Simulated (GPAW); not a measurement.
Consider Se vacancy in SnSe.

```
Sn Se
1.0
     0.00000    6.02000    6.02000
     6.02000    0.00000    6.02000
     6.02000    6.02000    0.00000
Sn Se
8 7
Direct
  0.00000 0.00000 0.00000
  0.00128 0.00128 0.49872
  0.00128 0.49872 0.00128
  0.49872 0.00128 0.00128
  0.00128 0.49872 0.49872
  0.49872 0.00128 0.49872
  0.49872 0.49872 0.00128
  0.50000 0.50000 0.50000
  0.25000 0.25000 0.75000
  0.25000 0.75000 0.25000
  0.75000 0.25000 0.25000
  0.25000 0.75000 0.75000
  0.75000 0.25000 0.75000
  0.75000 0.75000 0.25000
  0.75000 0.75000 0.75000
```

Absorber: atom 8, with 6 Se at 3.01 Å (octahedral). Method: GPAW, LDA, excited-electron core hole (neutral cell), 15-atom cell with 8.5 Å between holes, 3×3×3 k points, dipole transitions, Gaussian full width 8.49 eV.

Q: Predict the near-edge structure at the Sn K edge.

Main maxima up to 22 eV above the zero (height): 2.0 eV (1.43). A K edge sees empty p states on the absorber. 

The Sn K spectrum (energy from the lowest empty level; intensity scaled to a mean of 1 over the first 20 eV):

```csv
E (eV),intensity
-2.0,0.91
-1.0,1.11
0.0,1.29
1.0,1.39
2.0,1.43
3.0,1.39
4.0,1.30
5.0,1.18
6.0,1.06
7.0,0.96
8.0,0.88
9.0,0.83
10.0,0.81
11.0,0.81
12.0,0.82
13.0,0.83
14.0,0.85
15.0,0.86
16.0,0.86
17.0,0.87
18.0,0.88
19.0,0.89
20.0,0.91
21.0,0.94
22.0,0.96
23.0,0.98
24.0,0.99
25.0,0.98
26.0,0.95
```

The hole lies in one spin channel, while the script sums the empty states of both and takes the lower zero; where the two channels are split, this blurs and shifts the curve. The script folds with a Gaussian, whereas the core hole's own line is a Lorentzian, so the onset is too steep and the first peak too high. The cell shows no gap over 0.35 eV; the host's own band filling, the defect's levels or the functional may be the cause. The starting moments shrank to 0.00 μB or less, so this is hardly a magnetic state. In so small a cell the defects form an ordered array, and no site is far from one. Lifetime broadening is put in by hand, and intensities beyond about 20 eV depend on it and on the partial waves.

What the underlying runs cost (GPAW, LDA, spin-polarised, Sn8Se7, 15 atoms, cutoff 400 eV), all on 4 MPI ranks of Arm Neoverse V1, shared host:

| run | k-mesh | spectrum's k-mesh | empty bands | core hole | wall time |
| --- | --- | --- | --- | --- | --- |
| SCF | 2×2×2 | – | – | – | 75 s |
| core-level spectrum | 3×3×3 | 3×3×3 | 204 | XCH | 5.4 min |

[Banner, clock and machine lines of the logs are left out without a mark of their own.]

[Logs are printed without paths, hosts, clocks, repeated set-up lines and the standing remarks that a program may print on its own settings, such as how far it seeks lower states.]

[Hosts, paths, dates, database ids (printed as entryN), source tags and the programs' standing remarks are cut or masked in the printed files.]

[Lists of maxima count a maximum above −3 eV only where it reaches 4 % of the highest in the window and stands out from its surroundings by 2 % of it (1.5 % where it reaches 55 %); shoulders and weaker maxima are passed over, and of the rest the first, up to two pre-edge ones and the few strongest are named.]
